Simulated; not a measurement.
# Fe4N: parallel and opposed starts

Wanted: the moments of Fe4N and the energy of each order that was tried.

Program: an electronic-structure code. Level of theory: PBEsol; plane-wave spin-polarised DFT, collinear, PAW, self-consistent single point; PAW set soft_1. Results are calculated unless marked as measured.

## 1. The starting structure

Symmetry: Pm-3m, No. 221, cubic system. The conventional cell has a = 3.674 Å, b = 3.674 Å, c = 3.674 Å, α = 90.00°, β = 90.00°, γ = 90.00°. Fe has 2 N at 1.84 Å nearest. Fe has 12 Fe at 2.60 Å nearest. Nearest to N lie 6 Fe at 1.84 Å. Farther neighbours and most contacts between anions are not listed.

## 2. Start 1: ferro ++++

The first start has every moment pointing the same way.

input.yaml reads:

```yaml
crystal:
  lattice:
    - [3.673673, 0.0, 0.0]
    - [0.0, 3.673673, 0.0]
    - [0.0, 0.0, 3.673673]
  atoms:
    - { symbol: Fe, position: [0.0, 0.5, 0.5], spin: 2.8 }
    - { symbol: Fe, position: [0.5, 0.5, 0.0], spin: 2.8 }
    - { symbol: Fe, position: [0.5, 0.0, 0.5], spin: 2.8 }
    - { symbol: Fe, position: [0.0, 0.0, 0.0], spin: 2.8 }
    - { symbol: "N", position: [0.5, 0.5, 0.5] }
magnetization:
  spin_polarized: true
kpoints:
  mp_grid: { grid: [12, 12, 12] }
hamiltonian:
  xc: pbesol
  pseudopotentials: { kind: paw, paw: { folder: soft_1 }, xc_functional: pbe }
scf:
  occupations: { method: fermi_dirac, width: 0.1 }
  lower_state_search: "off"
checkpoint:
  write: ground.run
  compress: false
  write_wavefunctions: false
  write_every: 100000
```

Started as:

```console
> dft run input.yaml --threads 4 --pin off --max-ram 8192MiB --backend cpu --events-out ev --progress --plain --runs-dir out
```

Numbers of over 12 decimals in the logs are rounded to 6 here.

The log of the run:

```text
Engine: dft, aarch64-unknown-linux-gnu
Pseudopotentials: kind: paw
Pseudopotential: Fe, paw, valence charge 16, recommended cutoff 420 eV (normal), soft_1/Fe.paw
Pseudopotential: N, paw, valence charge 5, recommended cutoff 420 eV (normal), soft_1/N.paw
Functional definition: PBEsol
  exchange = pbesol_x
  correlation = pbesol_c
Crystal: 5 atoms, lattice volume = 49.579 Å³
Basis set: ecut = 420 eV, 949 PW (Γ)
Bands: 49, of which v1, the nominal top of the filled ones, is band 35 counted from 1 (34 counted from 0)
Symmetry: 48 space group operations
Space group: Pm-3m (ITA 221), of the structure as read, at distance tolerance 3.7e-5 Å
Magnetic group: BNS 221.92 (UNI 1594), of the structure as read, at distance tolerance 3.7e-5 Å
k-points: 84 of 1728
Non-local potential: Fe, projectors of the file, l = 0: 3, l = 1: 2, l = 2: 3, l = 3: 1
Non-local potential: N, projectors of the file, l = 0: 2, l = 1: 2, l = 2: 1
PAW form: soft (Blöchl's): semilocal exchange-correlation on the pseudo side does not see the compensation charge
PAW frozen core: Fe, regenerated for the run's functional, and the local potential with it (the file was generated under x = pbe(κ = 0.804, μ = 0.219515), c = pbe(β = 0.066725))
PAW frozen core: N, regenerated for the run's functional, and the local potential with it (the file was generated under x = pbe(κ = 0.804, μ = 0.219515), c = pbe(β = 0.066725))
PAW one-centre angular grid: Fe, 590 points (default); XC on 64 Gauss nodes
PAW one-centre angular grid: N, 110 points (default); XC on 64 Gauss nodes
Initial density: superposition of atomic densities (chi_scale 0.1, normalization cell, long waves kept (reshape's long-wave potential 0.01 eV rms))
Starting moments: Σ|m| = 11.2 μB on 4 of 5 sites
Initial wavefunctions: pseudopotential atomic-orbital guess
Functional: x = pbesol(κ = 0.804, μ = 0.123457), c = pbesol(β = 0.046)
SCF iter   1: F=—  HF=-18174.073591 eV  |F-HF|=—  |Δ(HF+E_count)|=         —  Δρ=8.29e-2 (↑7.23e-2 ↓8.29e-2)  dr2=8.79e0  dr2_m=1.09e0  M=8.722 μB ∫|m|=8.907 μB  β_m=0.30  ethr=3.10e-3  ⟨swp⟩=5.7  Hψ=26145  notcnv=0  defer=90
preconditioner: auto → Kerker (q_TF=auto, 2.883 Å⁻¹)  [metal: Δε(μ)=0.003 eV  Ē_g=9.797 eV  σ=0.100 eV  W_gap=0.01  n_scr=18 (ndim 8)  ℏωp=32.1 eV  f_vac=0.000  D(μ)=5.34/eV (n_scr^D=80)]
spin=Collinear: Kerker preconditioning applied to the charge; magnetization (m = ρ↑ − ρ↓) channel mixes plain (no charge-response kernel on spin).
SCF iter   2: F=—  HF=-18174.911369 eV  |F-HF|=—  |Δ(HF+E_count)|=   8.38e-1  Δρ=1.43e-1 (↑6.89e-2 ↓1.43e-1)  dr2=1.85e1  dr2_m=1.63e0  M=8.591 μB ∫|m|=8.685 μB  β_m=0.30  ethr=3.10e-3  ⟨swp⟩=3.0  Hψ=16196  notcnv=0  defer=590
SCF iter   3: F=—  HF=-18174.213757 eV  |F-HF|=—  |Δ(HF+E_count)|=   6.98e-1  Δρ=3.48e-2 (↑3.48e-2 ↓2.99e-2)  dr2=1.35e-1  dr2_m=4.12e-1  M=8.751 μB ∫|m|=8.936 μB  β_m=0.30  ethr=3.10e-3  ⟨swp⟩=2.7  Hψ=12580  notcnv=0  defer=577
SCF iter   4: F=—  HF=-18174.285507 eV  |F-HF|=—  |Δ(HF+E_count)|=   7.18e-2  Δρ=2.92e-2 (↑2.92e-2 ↓1.87e-2)  dr2=1.20e-1  dr2_m=2.46e-1  M=8.675 μB ∫|m|=8.885 μB  β_m=0.30  ethr=1.96e-4  ⟨swp⟩=2.3  Hψ=12295  notcnv=0  defer=562
SCF iter   5: F=—  HF=-18174.336631 eV  |F-HF|=—  |Δ(HF+E_count)|=   5.11e-2  Δρ=2.79e-2 (↑1.83e-2 ↓2.79e-2)  dr2=6.28e-2  dr2_m=2.39e-1  M=8.686 μB ∫|m|=8.900 μB  β_m=0.30  ethr=1.74e-4  ⟨swp⟩=1.8  Hψ=8786  notcnv=0  defer=559
SCF iter   6: F=—  HF=-18174.375028 eV  |F-HF|=—  |Δ(HF+E_count)|=   3.84e-2  Δρ=2.00e-2 (↑1.72e-2 ↓2.00e-2)  dr2=6.70e-3  dr2_m=1.57e-1  M=8.585 μB ∫|m|=8.822 μB  β_m=0.30  ethr=9.10e-5  ⟨swp⟩=2.0  Hψ=9050  notcnv=0  defer=559
SCF iter   7: F=—  HF=-18174.398804 eV  |F-HF|=—  |Δ(HF+E_count)|=   2.38e-2  Δρ=1.59e-2 (↑1.59e-2 ↓1.55e-2)  dr2=4.12e-4  dr2_m=1.12e-1  M=8.495 μB ∫|m|=8.749 μB  β_m=0.30  ethr=9.71e-6  ⟨swp⟩=1.6  Hψ=9945  notcnv=0  defer=559
SCF iter   8: F=—  HF=-18174.414710 eV  |F-HF|=—  |Δ(HF+E_count)|=   1.59e-2  Δρ=1.51e-2 (↑1.31e-2 ↓1.51e-2)  dr2=4.01e-3  dr2_m=9.06e-2  M=8.433 μB ∫|m|=8.697 μB  β_m=0.30  ethr=5.96e-7  ⟨swp⟩=2.0  Hψ=14413  notcnv=0  defer=559
SCF iter   9: F=—  HF=-18174.425565 eV  |F-HF|=—  |Δ(HF+E_count)|=   1.09e-2  Δρ=1.22e-2 (↑1.22e-2 ↓1.09e-2)  dr2=1.05e-3  dr2_m=6.08e-2  M=8.364 μB ∫|m|=8.637 μB  β_m=0.30  ethr=5.96e-7  ⟨swp⟩=2.2  Hψ=13595  notcnv=0  defer=559
SCF iter  10: F=—  HF=-18174.433154 eV  |F-HF|=—  |Δ(HF+E_count)|=   7.59e-3  Δρ=1.24e-2 (↑1.02e-2 ↓1.24e-2)  dr2=4.91e-3  dr2_m=5.76e-2  M=8.309 μB ∫|m|=8.588 μB  β_m=0.30  ethr=5.96e-7  ⟨swp⟩=2.0  Hψ=11969  notcnv=0  defer=559
[...]
spin-set hold released at iteration 14 (site moments contracting): the magnetisation degrees of freedom join the quasi-Newton model from the next iteration; the mixer history was flushed
[...]
SCF iter  18: F=—  HF=-18174.455991 eV  |F-HF|=—  |Δ(HF+E_count)|=   1.38e-3  Δρ=5.40e-3 (↑4.52e-3 ↓5.40e-3)  dr2=2.78e-3  dr2_m=1.08e-2  M=7.980 μB ∫|m|=8.278 μB  β_m=0.07  ethr=5.96e-7  ⟨swp⟩=2.1  Hψ=13402  notcnv=0  defer=562
SCF iter  19: F=—  HF=-18174.459427 eV  |F-HF|=—  |Δ(HF+E_count)|=   3.44e-3  Δρ=3.55e-3 (↑3.55e-3 ↓2.79e-3)  dr2=9.63e-4  dr2_m=4.33e-3  M=7.854 μB ∫|m|=8.152 μB  β_m=0.15  ethr=5.96e-7  ⟨swp⟩=2.6  Hψ=14483  notcnv=0  defer=559
SCF iter  20: F=—  HF=-18174.462568 eV  |F-HF|=—  |Δ(HF+E_count)|=   3.14e-3  Δρ=6.54e-4 (↑6.54e-4 ↓6.06e-4)  dr2=2.29e-4  dr2_m=1.46e-4  M=7.608 μB ∫|m|=7.900 μB  β_m=0.47  ethr=5.96e-7  ⟨swp⟩=2.4  Hψ=14248  notcnv=0  defer=559
SCF iter  21: F=—  HF=-18174.462610 eV  |F-HF|=—  |Δ(HF+E_count)|=   4.18e-5  Δρ=6.54e-4 (↑3.43e-4 ↓6.54e-4)  dr2=3.70e-4  dr2_m=7.62e-5  M=7.603 μB ∫|m|=7.893 μB  β_m=0.61  ethr=3.32e-7  ⟨swp⟩=2.0  Hψ=10547  notcnv=0  defer=559
SCF iter  22: F=—  HF=-18174.462650 eV  |F-HF|=—  |Δ(HF+E_count)|=   4.02e-5  Δρ=4.99e-4 (↑1.73e-4 ↓4.99e-4)  dr2=2.01e-4  dr2_m=1.56e-5  M=7.600 μB ∫|m|=7.887 μB  β_m=0.81  ethr=3.32e-7  ⟨swp⟩=2.0  Hψ=8963  notcnv=0  defer=559
SCF iter  23: F=—  HF=-18174.462647 eV  |F-HF|=—  |Δ(HF+E_count)|=   3.64e-6  Δρ=1.54e-4 (↑8.49e-5 ↓1.54e-4)  dr2=2.24e-5  dr2_m=1.23e-6  M=7.595 μB ∫|m|=7.883 μB  β_m=0.66  ethr=2.91e-7  ⟨swp⟩=1.0  Hψ=7686  notcnv=0  defer=559
SCF iter  24: F=—  HF=-18174.462648 eV  |F-HF|=—  |Δ(HF+E_count)|=   1.41e-6  Δρ=2.97e-5 (↑1.91e-5 ↓2.97e-5)  dr2=6.73e-7  dr2_m=1.40e-7  M=7.593 μB ∫|m|=7.880 μB  β_m=0.58  ethr=3.24e-8  ⟨swp⟩=2.0  Hψ=9214  notcnv=0  defer=559
SCF iter  25: F=—  HF=-18174.462648 eV  |F-HF|=—  |Δ(HF+E_count)|=   2.19e-8  Δρ=3.44e-5 (↑7.97e-6 ↓3.44e-5)  dr2=1.10e-6  dr2_m=9.64e-8  M=7.593 μB ∫|m|=7.880 μB  β_m=0.58  ethr=9.75e-10  ⟨swp⟩=2.2  Hψ=10658  notcnv=0  defer=559
SCF iter  26: F=—  HF=-18174.462648 eV  |F-HF|=—  |Δ(HF+E_count)|=   3.37e-8  Δρ=1.65e-5 (↑4.85e-6 ↓1.65e-5)  dr2=2.82e-7  dr2_m=1.92e-8  M=7.593 μB ∫|m|=7.880 μB  β_m=0.69  ethr=9.75e-10  ⟨swp⟩=1.0  Hψ=7673  notcnv=0  defer=559
SCF iter  27: F=-18174.462648 eV  HF=-18174.462648 eV  |F-HF|=6.75e-9  |Δ(HF+E_count)|=   1.15e-8  Δρ=1.88e-6 (↑1.28e-6 ↓1.88e-6)  dr2=6.99e-9  dr2_m=1.15e-10  M=7.593 μB ∫|m|=7.880 μB  ethr=1.45e-10  ⟨swp⟩=1.3  Hψ=16831  notcnv=0
SCF 1 converged in 27 iterations: F = -18174.462648 eV  dr2 = 6.99e-9
  greatest PAW one-centre occupation: 1.001 electrons in one spin orbital (limit 2), on the Fe atom at site 3 (counted from 0), in its partial waves of l = 1
SCF converged after 27 iterations
Magnetization: 7.5932 μB (38.2966 up, 30.7034 down)
Absolute magnetization: 7.8807 μB (∫|ρ↑−ρ↓|, with the PAW one-centre terms)
Spin contamination: 0.0823 ħ² per cell (⟨S²⟩ above its minimum at these occupations)
Per-site moments (μB) at R_I (Å): [(1.449050, 0.75769505625), (1.449050, 0.75769505625), (1.449050, 0.75769505625), (2.950534, 1.071543), (-0.0069182, 0.75769505625)]
Free energy (F): -18174.462648 eV
Harris-Foulkes:  -18174.462648 eV  (|F-HF|=6.75e-9)
Internal energy: -18174.279248 eV  (E = F + TS)
E sigma→0 (E₀):  -18174.370948 eV
Entropy (-TS):   -0.183400 eV (-36.680 meV/atom)
Fermi energy:    18.701237 eV
--- Per-component energies (eV) ---
  E_band       = -816.992086
  E_kinetic    = 1459.163030
  E_local      = -8739.321458  (includes V_loc(G=0)·N_el)
  E_nonlocal   = 1203.095367
  E_hartree    = 3610.810770
  E_xc         = -500.639694
  E_vxc        = -644.935887  (∫ρ·V_xc dr)
  E_paw        = -5526.134682  (= ΣΔE_a)
  E_vpaw       = -1316.612723  (= ΣTr[D̂ρ^β])
  E_aug_tail   = -0.003137  (compensation charges beyond the density's cutoff)
  E_ewald      = -9681.994350
  E_core_change = 0.744907  (= ΣΔE_core)
  E_smearing   = -0.183400  (= −TS)
  E_closure    = -0.000000  (closes the sum)
  Σ components = -18174.462648   (vs F -18174.462648, Δ=0.00e0)
```

The job ended after 11 s (4 threads of Arm Neoverse V2, shared host; peak memory 0.52 GiB; 42 s of CPU time).

The column dr2 measures how far the density is from self-consistency, as an energy; F and HF (Harris–Foulkes) agree once it is small.

Site moment by atom:

| atom | site moment (μB) |
| --- | --- |
| Fe1 | 1.45 |
| Fe2 | 1.45 |
| Fe3 | 1.45 |
| Fe4 | 2.95 |
| N5 | -0.01 |

The run ends ferromagnetic, with moments up to 2.95 μB.

## 3. Start 2: antiferro ++−−

Opposed moments come next; the k mesh has the same density, so that energies compare.

input.yaml, the sections that differ from step 2:

```yaml
crystal:
  lattice:
    - [3.673673, 0.0, 0.0]
    - [0.0, 3.673673, 0.0]
    - [0.0, 0.0, 3.673673]
  atoms:
    - { symbol: Fe, position: [0.0, 0.5, 0.5], spin: 2.8 }
    - { symbol: Fe, position: [0.5, 0.5, 0.0], spin: 2.8 }
    - { symbol: Fe, position: [0.5, 0.0, 0.5], spin: -2.8 }
    - { symbol: Fe, position: [0.0, 0.0, 0.0], spin: -2.8 }
    - { symbol: "N", position: [0.5, 0.5, 0.5] }
output:
  write_density: true
  write_potential: true
  elf: true
  volumetric_format: npy
# magnetization, kpoints, hamiltonian, scf, checkpoint: as in step 2
```

The log of the run:

```text
[...]
Crystal: 5 atoms, lattice volume = 49.579 Å³
Basis set: ecut = 420 eV, 949 PW (Γ)
Bands: 49, of which v1, the nominal top of the filled ones, is band 35 counted from 1 (34 counted from 0)
Symmetry: 16 space group operations
[...]
k-points: 196 of 1728
[...]
Starting moments: Σ|m| = 11.2 μB on 4 of 5 sites
Starting magnetic order: compensated ferrimagnet; no operation exchanges its spin sublattices
[...]
SCF iter   1: F=—  HF=-18173.567768 eV  |F-HF|=—  |Δ(HF+E_count)|=         —  Δρ=1.24e-1 (↑1.24e-1 ↓4.96e-2)  dr2=1.03e1  dr2_m=2.06e0  M=0.239 μB ∫|m|=8.483 μB  β_m=0.30  ethr=3.10e-3  ⟨swp⟩=4.9  Hψ=60925  notcnv=0  defer=634
[...]
SCF iter  43: F=-18174.462648 eV  HF=-18174.462648 eV  |F-HF|=2.17e-8  |Δ(HF+E_count)|=   3.88e-9  Δρ=5.23e-6 (↑5.23e-6 ↓1.83e-6)  dr2=2.32e-8  dr2_m=2.16e-9  M=-7.593 μB ∫|m|=7.880 μB  ethr=1.40e-10  ⟨swp⟩=2.0  Hψ=31645  notcnv=0
WARN: the starting moments were not kept: 2 of 4 ended reversed and 2 kept their direction, counting a site from 0.1 of the cell's largest site moment. The largest reversed, site 0 (counted from 0, in the order of the report's site_moments_mub), started with +2.8 μB and closes at -1.4e0 μB in its sphere. The starting moments cancel, and the net magnetisation is 7.6e0 μB in size, over 0.1 of its absolute magnetisation [...]
SCF 1 converged in 43 iterations: F = -18174.462648 eV  dr2 = 2.32e-8
[...]
SCF converged after 43 iterations
an eigenvalue changed by more than its tolerance at an iteration that met the thresholds in force, so the SCF went on 1 time: the last check found none over its tolerance
Magnetization: -7.5933 μB (30.7034 up, 38.2966 down)
Absolute magnetization: 7.8808 μB (∫|ρ↑−ρ↓|, with the PAW one-centre terms)
[...]
Per-site moments (μB) at R_I (Å): [(-1.449056, 0.75769505625), (-1.449056, 0.75769505625), (-1.449095, 0.75769505625), (-2.950535, 1.071543), (0.00692059, 0.75769505625)]
Free energy (F): -18174.462648 eV
[...]
Internal energy: -18174.279248 eV  (E = F + TS)
E sigma→0 (E₀):  -18174.370948 eV
Entropy (-TS):   -0.183400 eV (-36.680 meV/atom)
Fermi energy:    18.701240 eV
[...]
--- Band table (eV; the first three rows and the last of 392) ---
  k-point 0 ↑: bands = [... 31 lower, 20.1714, 20.1715, 20.1715, 20.3319, 20.3319, 20.4082, 20.8301, 20.8301, ... 10 higher]
  k-point 1 ↑: bands = [... 31 lower, 20.1473, 20.1473, 20.1716, 20.3000, 20.3091, 20.3705, 20.6804, 20.6804, ... 10 higher]
  k-point 2 ↑: bands = [... 31 lower, 20.0641, 20.0641, 20.1719, 20.1867, 20.1882, 20.3195, 20.3394, 20.3394, ... 10 higher]
  k-point 195 ↓: bands = [... 31 lower, 17.7084, 17.9405, 17.9405, 17.9406, 18.3089, 18.3089, 18.3089, 18.3329, ... 10 higher]
```

The job ended after 50 s (4 threads; peak memory 0.88 GiB; 3.2 min of CPU time).

Site moment by atom:

| atom | site moment (μB) |
| --- | --- |
| Fe1 | -1.45 |
| Fe2 | -1.45 |
| Fe3 | -1.45 |
| Fe4 | -2.95 |
| N5 | 0.01 |

The run ends ferromagnetic, with moments up to 2.95 μB; some typed moments turned over.

Spin density in the ac plane at fractional y = 0.500, with atoms of Fe and N within 0.2 Å of it.

Ten even steps from '_' (-3.1 e/Å³) to '@' (0.0 e/Å³), each cell a mean:
```
@@@@@@@@@@##==::++%%@@@@@@@@
@@@@@@@@@@%%%%##%%@@@@@@@@@@
@@@@@@@@@@@@@@@@@@@@@@@@@@@@
@@@@@@@@@@@@@@@@@@@@@@@@@@@@
##%%@@@@@@@@@@@@@@@@@@@@@@%%
--++%%@@@@@@@@@@@@@@@@@@%%++
__==%%@@@@@@@@@@@@@@@@@@##::
..++%%@@@@@@@@@@@@@@@@@@%%==
**##@@@@@@@@@@@@@@@@@@@@%%##
@@@@@@@@@@@@@@@@@@@@@@@@@@@@
@@@@@@@@@@@@@@@@@@@@@@@@@@@@
@@@@@@@@@@@@%%%%%%@@@@@@@@@@
@@@@@@@@@@##++==++%%@@@@@@@@
@@@@@@@@@@**..__--##@@@@@@@@
```
Columns run along a (3.7 Å), rows up along c (3.7 Å). Atoms in or near the plane, at fractional coordinates: Fe at (0.00, 0.50), Fe at (0.50, 0.00), N at (0.50, 0.50).

Valence density in the ac plane at fractional y = 0.500, with atoms of Fe and N within 0.2 Å of it. It is the smooth field of the valence electrons, not physical close to the nuclei.

Ten even steps from '_' (0 e/Å³) to '@' (28 e/Å³), each cell a mean:
```
__________::++##==..________
____________::::..__________
____________________________
____________________________
....______________________..
**==..______....________..==
@@**::______......______::##
##==..______......______::++
::..______________________::
____________________________
____________________________
____________..::..__________
__________..==**==..________
__________::##@@**..________
```
Columns run along a (3.7 Å), rows up along c (3.7 Å). Atoms in or near the plane, at fractional coordinates: Fe at (0.00, 0.50), Fe at (0.50, 0.00), N at (0.50, 0.50).

ELF in the ac plane at fractional y = 0.500, with atoms of Fe and N within 0.2 Å of it. It is the smooth field of the valence electrons, not physical close to the nuclei.

Ten even steps from '_' (0.12) to '@' (0.89), each cell a mean:
```
::::::__..==##%%**--....::::
::::::..__::====--..__..::::
__......____......____......
....__..::--====----..____..
--::..__--##%%%%##**--__..--
##**::..++%%++==**##--..--**
@@%%--..++##::__==%%==..==%%
%%**--..++##==::++%%==..==##
==--..__==######%%##--__::==
....__..::==++++++--::____..
____......__......__......__
..::::..__..----::..__..::::
::::::__..--**%%**::....::::
::::..__..==%%@@##--..__::::
```
Columns run along a (3.7 Å), rows up along c (3.7 Å). Atoms in or near the plane, at fractional coordinates: Fe at (0.00, 0.50), Fe at (0.50, 0.00), N at (0.50, 0.50).

## 4. Order 3, typed as antiferro q=(0,1/2,1/2) +−+−+−+−

Wavevectors q are in fractions of the reciprocal vectors of the first cell as typed.

This order needs a doubled cell of 10 atoms.

input.yaml, the sections that differ from step 3:

```yaml
crystal:
  lattice:
    - [3.673673, 0.0, 0.0]
    - [0.0, 7.347346, 0.0]
    - [0.0, 3.673673, 3.673673]
  atoms:
    - { symbol: Fe, position: [0.0, 0.0, 0.5], spin: 2.8 }
    - { symbol: Fe, position: [0.0, 0.5, 0.5], spin: -2.8 }
    - { symbol: Fe, position: [0.5, 0.25, 0.0], spin: 2.8 }
    - { symbol: Fe, position: [0.5, 0.75, 0.0], spin: -2.8 }
    - { symbol: Fe, position: [0.5, 0.75, 0.5], spin: 2.8 }
    - { symbol: Fe, position: [0.5, 0.25, 0.5], spin: -2.8 }
    - { symbol: Fe, position: [0.0, 0.0, 0.0], spin: 2.8 }
    - { symbol: Fe, position: [0.0, 0.5, 0.0], spin: -2.8 }
    - { symbol: "N", position: [0.5, 0.0, 0.5] }
    - { symbol: "N", position: [0.5, 0.5, 0.5] }
kpoints:
  mp_grid: { grid: [12, 6, 12] }
# magnetization, hamiltonian, scf, checkpoint: as in step 3
# output: removed
```

The log of the run:

```text
[...]
Crystal: 10 atoms, lattice volume = 99.159 Å³
Basis set: ecut = 420 eV, 1941 PW (Γ)
Bands: 97, of which v1, the nominal top of the filled ones, is band 69 counted from 1 (68 counted from 0)
Symmetry: 4 space group operations
[...]
k-points: 175 of 864 (time reversal used)
[...]
Starting moments: Σ|m| = 22.4 μB on 8 of 10 sites
[...]
Free energy (F): -36348.492944 eV
[...]
Internal energy: -36348.150705 eV  (E = F + TS)
E sigma→0 (E₀):  -36348.321825 eV
Entropy (-TS):   -0.342240 eV (-34.224 meV/atom)
Fermi energy:    18.786167 eV
[...]
[key lines of the parts left out:]
SCF converged after 39 iterations
Magnetization: 0.0000 μB (69.0000 up, 69.0000 down)
```

Elapsed: 2.2 min, on 4 threads; peak memory 1.9 GiB.

Site moment by atom:

| atom | site moment (μB) |
| --- | --- |
| Fe1 | 1.29 |
| Fe2 | -1.29 |
| Fe3 | 0.00 |
| Fe4 | 0.00 |
| Fe5 | 0.00 |
| Fe6 | 0.00 |
| Fe7 | 2.93 |
| Fe8 | -2.93 |
| N9 | 0.00 |
| N10 | 0.00 |

The run ends antiferromagnetic, with moments up to 2.93 μB; some typed moments fell under 0.15 μB, 43.2 meV an atom above the first run in free energy.

[end of part 1 of 2]

[Logs and program files are shortened in this print: banners, set-up blocks, solver, clock and traceback lines can be left out without a mark of their own.]

[Logs are printed without paths, hosts, clocks, repeated set-up lines and the standing remarks that a program may print on its own settings, such as how far it seeks lower states.]

[Hosts, paths, dates, database ids (printed as entryN), source tags and the programs' standing remarks are cut or masked in the printed files.]

[Where a cell is said to come from a database of computed structures, the database is the Materials Project.]
